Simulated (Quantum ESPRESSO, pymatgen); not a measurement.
# How much do settings move the PBEsol cell of Ba2CoWO6?

The experiment: a structure determination of Ba2CoWO6 (Journal of Applied Physics 38 1459 1967; from the Crystallography Open Database) gives coordinates of symmetry Fm-3m and, in the standard setting, a = 8.1030 Å; the temperature isn't stated. Of 1 other database entry left by a screen for date, conditions and known doubts (one for each paper, copies merged, outliers from papers on other subjects dropped), 1 agrees within 0.3 % on the edges; its volume differs by +0.2 %. The runs start from another database entry of the same phase, one of these (a = 8.1080 Å). The calculations give a static lattice, without the thermal and zero-point expansion that the measured cell holds, so a cell somewhat smaller than measured can be the better one. Measured, Ba2CoWO6 is antiferromagnetic below 14 K (arxiv:2408.08680), and the spin runs start from parallel moments. Before PBEsol is judged against this, how far do numerical settings move its result?

Main program and level: Quantum ESPRESSO 7.5; plane-wave DFT, scalar-relativistic, without spin-orbit coupling; levels PBEsol, program as each step says.

This is a report of a sequence of runs, with most program output left out.

### 1. The starting structure

The structure is cubic, space group Fm-3m (No. 225). The conventional cell has a = 8.108 Å, b = 8.108 Å, c = 8.108 Å, α = 90.00°, β = 90.00°, γ = 90.00°. Nearest to Ba lie 12 O at 2.87 Å. Nearest to Co lie 6 O at 2.13 Å. Nearest to W lie 6 O at 1.93 Å. O has 1 W at 1.93 Å and 1 Co at 2.13 Å and 4 Ba at 2.87 Å nearest. Farther neighbours and most contacts between anions are not listed.

### 2. PBEsol, the base run (Quantum ESPRESSO, GBRV 1.5 ultrasoft)

PBEsol is the base level; it sets the cell against which the other runs are read. The cutoff is 544 eV.

pw.in

```
&control
  calculation = 'vc-relax'
  pseudo_dir = './'
  outdir = './tmp'
  disk_io = 'none'
  tstress = .true.
  tprnfor = .true.
  forc_conv_thr = 3.89e-04
  etot_conv_thr = 1.0e-4
  nstep = 60
/
&system
  ibrav = 0
  nat = 10
  ntyp = 4
  ecutwfc = 40
  ecutrho = 240
  occupations = 'smearing'
  smearing = 'fd'
  degauss = 0.00367
  nspin = 2
  starting_magnetization(2) = 0.40
/
&electrons
  conv_thr = 5.0e-08
  mixing_beta = 0.4
  electron_maxstep = 120
/
&ions
/
&cell
  press_conv_thr = 0.15
/
ATOMIC_SPECIES
  Ba 137.327 ba_pbesol_v1.uspp.F.UPF
  Co 58.933 co_pbesol_v1.2.uspp.F.UPF
  W 183.840 w_pbesol_v1.2.uspp.F.UPF
  O 15.999 o_pbesol_v1.2.uspp.F.UPF
CELL_PARAMETERS angstrom
  0.00000000 4.05399500 4.05399500
  4.05399500 0.00000000 4.05399500
  4.05399500 4.05399500 0.00000000
ATOMIC_POSITIONS crystal
  Ba 0.25000000 0.25000000 0.25000000
  Ba 0.75000000 0.75000000 0.75000000
  Co 0.00000000 0.00000000 0.00000000
  W 0.50000000 0.50000000 0.50000000
  O 0.73750000 0.26250000 0.26250000
  O 0.26250000 0.73750000 0.26250000
  O 0.26250000 0.73750000 0.73750000
  O 0.73750000 0.26250000 0.73750000
  O 0.26250000 0.26250000 0.73750000
  O 0.73750000 0.73750000 0.26250000
K_POINTS automatic
  6 6 6 0 0 0
```

Launch:

```console
OMP_NUM_THREADS=1 mpirun -n 4 pw.x -nk 4 -in pw.in > pw.x.log
```

It took 4.1 min on 4 MPI ranks of Arm Neoverse V2, shared host; peak memory 1 GiB.

Step by step:

| step | energy less that of the first step (eV) | largest force (eV/Å) | volume (Å³) |
| --- | --- | --- | --- |
| 1 | 0.0000 | 0.7083 | 133.25 |
| 2 | -0.0616 | 0.3452 | 131.88 |
| 3 | -0.0919 | 0.0142 | 129.24 |
| 4 | -0.0921 | 0.0026 | 129.52 |
| 5 | -0.0921 | 0.0001 | 129.50 |
| 6 | -0.0794 | 0.0019 | 129.50 |

| conventional cell, symmetrised | before | after | change |
| --- | --- | --- | --- |
| a (Å) | 8.108 | 8.031 | -0.9 % |
| b (Å) | 8.108 | 8.031 | -0.9 % |
| c (Å) | 8.108 | 8.031 | -0.9 % |
| volume (Å³/atom) | 13.33 | 12.95 | -2.8 % |

The atoms that moved most (Å, as changes of fractional coordinates times the final cell):

| atom | dx | dy | dz | length |
| --- | --- | --- | --- | --- |
| O6 | 0.000 | -0.031 | 0.000 | 0.031 |
| O5 | -0.031 | 0.000 | 0.000 | 0.031 |
| O9 | 0.000 | 0.000 | -0.031 | 0.031 |
| O8 | 0.000 | 0.031 | 0.000 | 0.031 |
| O10 | 0.000 | 0.000 | 0.031 | 0.031 |
| O7 | 0.031 | 0.000 | 0.000 | 0.031 |

Final coordinates:

```cif
data_structure
_symmetry_space_group_name_H-M 'P 1'
_symmetry_Int_Tables_number 1
_cell_length_a 5.6788
_cell_length_b 5.6788
_cell_length_c 5.6788
_cell_angle_alpha 60.000
_cell_angle_beta 60.000
_cell_angle_gamma 60.000
_cell_volume 129.50
loop_
_atom_site_label
_atom_site_type_symbol
_atom_site_fract_x
_atom_site_fract_y
_atom_site_fract_z
_atom_site_occupancy
Ba1 Ba 0.25000 0.25000 0.25000 1
Ba2 Ba 0.75000 0.75000 0.75000 1
Co3 Co 0.00000 0.00000 0.00000 1
W4 W 0.50000 0.50000 0.50000 1
O5 O 0.74141 0.25859 0.25859 1
O6 O 0.25859 0.74141 0.25859 1
O7 O 0.25859 0.74141 0.74141 1
O8 O 0.74141 0.25859 0.74141 1
O9 O 0.25859 0.25859 0.74141 1
O10 O 0.74141 0.74141 0.25859 1
```

Quantum ESPRESSO ends a cell relaxation with one calculation on a basis chosen anew, whose energy isn't comparable with those of the walk. The program keeps the symmetry of the start, so no distortion to lower symmetry was tested.

Conventional cell: a = 8.0311 Å (-0.89 %); volume 12.950 Å³ an atom; total moment 3.00 μB a primitive cell.

PBEsol: volume error -2.6 %. Part of it may come from the ferromagnetic order that the start imposes.

### 3. PBEsol, k-mesh 3×3×3

This run takes the base input with another k-mesh, to see whether the cell has converged in Brillouin-zone sampling.

pw.in: that of step 2 with these lines changed.

```diff
@@ -54,2 +54,2 @@
 K_POINTS automatic
-  6 6 6 0 0 0
+  3 3 3 0 0 0
```

Wall time 1.8 min (4 MPI ranks); peak memory 0.93 GiB; 7 min of CPU time.

Conventional cell: a = 8.0324 Å (-0.87 %); volume 12.956 Å³ an atom; total moment 3.00 μB a primitive cell.

PBEsol, k-mesh 3×3×3: volume error -2.6 %, against -2.6 % for PBEsol; the edges move by 0.02 % at most.

### 4. PBEsol, cutoff 735 eV

This run takes the base input with another plane-wave cutoff, for wavefunctions and density alike. Stress converges more slowly with the basis than energy does, so cells feel a low cutoff first.

pw.in: that of step 3 with these lines changed.

```diff
@@ -15,4 +15,4 @@
   ntyp = 4
-  ecutwfc = 40
-  ecutrho = 240
+  ecutwfc = 54
+  ecutrho = 324
   occupations = 'smearing'
@@ -54,2 +54,2 @@
 K_POINTS automatic
-  3 3 3 0 0 0
+  6 6 6 0 0 0
```

Run time: 7.4 min. Hardware: 4 MPI ranks; peak memory 1.5 GiB; 29 min of CPU time.

Conventional cell: a = 8.0364 Å (-0.82 %); volume 12.975 Å³ an atom; total moment 3.00 μB a primitive cell.

PBEsol, cutoff 735 eV: volume error -2.4 %, against -2.6 % for PBEsol; the edges move by 0.07 % at most.

### 5. PBEsol, k-mesh 4×4×4

pw.in: that of step 4 with these lines changed.

```diff
@@ -15,4 +15,4 @@
   ntyp = 4
-  ecutwfc = 54
-  ecutrho = 324
+  ecutwfc = 40
+  ecutrho = 240
   occupations = 'smearing'
@@ -54,2 +54,2 @@
 K_POINTS automatic
-  6 6 6 0 0 0
+  4 4 4 0 0 0
```

Wall time 2.7 min (4 MPI ranks); peak memory 0.95 GiB; 11 min of CPU time.

Conventional cell: a = 8.0308 Å (-0.89 %); volume 12.948 Å³ an atom; total moment 3.00 μB a primitive cell.

PBEsol, k-mesh 4×4×4: volume error -2.6 %, against -2.6 % for PBEsol; the edges move by 0.00 % at most.

### 6. PBEsol, k-mesh 8×8×8

pw.in: that of step 5 with these lines changed.

```diff
@@ -54,2 +54,2 @@
 K_POINTS automatic
-  4 4 4 0 0 0
+  8 8 8 0 0 0
```

It took 7.9 min on 4 MPI ranks; peak memory 1.1 GiB.

Conventional cell: a = 8.0312 Å (-0.89 %); volume 12.950 Å³ an atom; total moment 3.00 μB a primitive cell.

PBEsol, k-mesh 8×8×8: volume error -2.6 %, against -2.6 % for PBEsol; the edges move by 0.00 % at most.

### 7. PBEsol (QE, PseudoDojo)

Quantum ESPRESSO runs PBEsol again with another set of potentials, PseudoDojo 0.4.1 norm-conserving, and a cutoff of 1143 eV that wasn't tested.

pw.in: that of step 6 with these lines changed.

```diff
@@ -15,4 +15,4 @@
   ntyp = 4
-  ecutwfc = 40
-  ecutrho = 240
+  ecutwfc = 84
+  ecutrho = 336
   occupations = 'smearing'
@@ -34,6 +34,6 @@
 ATOMIC_SPECIES
-  Ba 137.327 ba_pbesol_v1.uspp.F.UPF
-  Co 58.933 co_pbesol_v1.2.uspp.F.UPF
-  W 183.840 w_pbesol_v1.2.uspp.F.UPF
-  O 15.999 o_pbesol_v1.2.uspp.F.UPF
+  Ba 137.327 Ba.upf
+  Co 58.933 Co.upf
+  W 183.840 W.upf
+  O 15.999 O.upf
 CELL_PARAMETERS angstrom
@@ -54,2 +54,2 @@
 K_POINTS automatic
-  8 8 8 0 0 0
+  6 6 6 0 0 0
```

It took 7 min on 4 MPI ranks; peak memory 1.1 GiB; 28 min of CPU time.

Conventional cell: a = 8.0188 Å (-1.04 %); volume 12.890 Å³ an atom; total moment 3.00 μB a primitive cell.

PBEsol (QE, PseudoDojo): volume error -3.1 %, against -2.6 % for PBEsol; the edges move by 0.15 % at most.

### 8. Side by side

| run | Δa (%) | ΔV (%) | largest atom shift from the start (Å) | wall time |
| --- | --- | --- | --- | --- |
| PBEsol | -0.89 | -2.6 | 0.031 | 4.1 min |
| PBEsol, k-mesh 3×3×3 | -0.87 | -2.6 | 0.031 | 1.8 min |
| PBEsol, cutoff 735 eV | -0.82 | -2.4 | 0.030 | 7.4 min |
| PBEsol, k-mesh 4×4×4 | -0.89 | -2.6 | 0.032 | 2.7 min |
| PBEsol, k-mesh 8×8×8 | -0.89 | -2.6 | 0.031 | 7.9 min |
| PBEsol (QE, PseudoDojo) | -1.04 | -3.1 | 0.027 | 7 min |

Shifts are changes of fractional coordinates times the final cell. Quantum ESPRESSO times are on 4 MPI ranks of Arm Neoverse V2, shared host.

### 9. Summary of results

```json
{
 "measured volume": "13.301 Å³ an atom",
 "PBEsol, base settings": "12.950 Å³ an atom (-2.6 %)",
 "range over the runs of the table": "-3.1 to -2.4 %"
}
```

Among the runs of the table, settings and potentials move the PBEsol volume by 0.4 points at most (PBEsol (QE, PseudoDojo)) and single edges by 0.15 %, against a volume error of -2.6 % in the base run. A denser mesh and a higher cutoff move no edge by more than 0.07 %. With other potentials the volume differs by -0.4 points (PBEsol (QE, PseudoDojo)); their own cutoffs and meshes weren't tested, so this compares set-ups and not programs. Thermal and zero-point motion add to the measured volume, from a few tenths of a percent in stiff or open networks to a few percent in soft salts, soft metals and crystals of the lightest elements. A static lattice lacks it, so the fair target lies below the measured volume, by an amount that wasn't calculated. The other entries differ from the reference by up to 0.2 % in volume. Measured, Ba2CoWO6 is antiferromagnetic below 14 K (arxiv:2408.08680), so the room-temperature cell is that of the paramagnetic state. The ferromagnetic start is therefore the wrong order, and the errors mix the functional with it. No run shown here has spin-orbit coupling, which can matter for elements this heavy. The series held 10 more runs that this account leaves out, of which 2 used unsound settings on purpose. Their results may lie outside the ranges given here.

[Logs are printed without paths, hosts, clocks, repeated set-up lines and the standing remarks that a program may print on its own settings, such as how far it seeks lower states.]

[Hosts, paths, dates, database ids (printed as entryN), source tags and the programs' standing remarks are cut or masked in the printed files.]

[Quantum ESPRESSO's closing line is left out.]
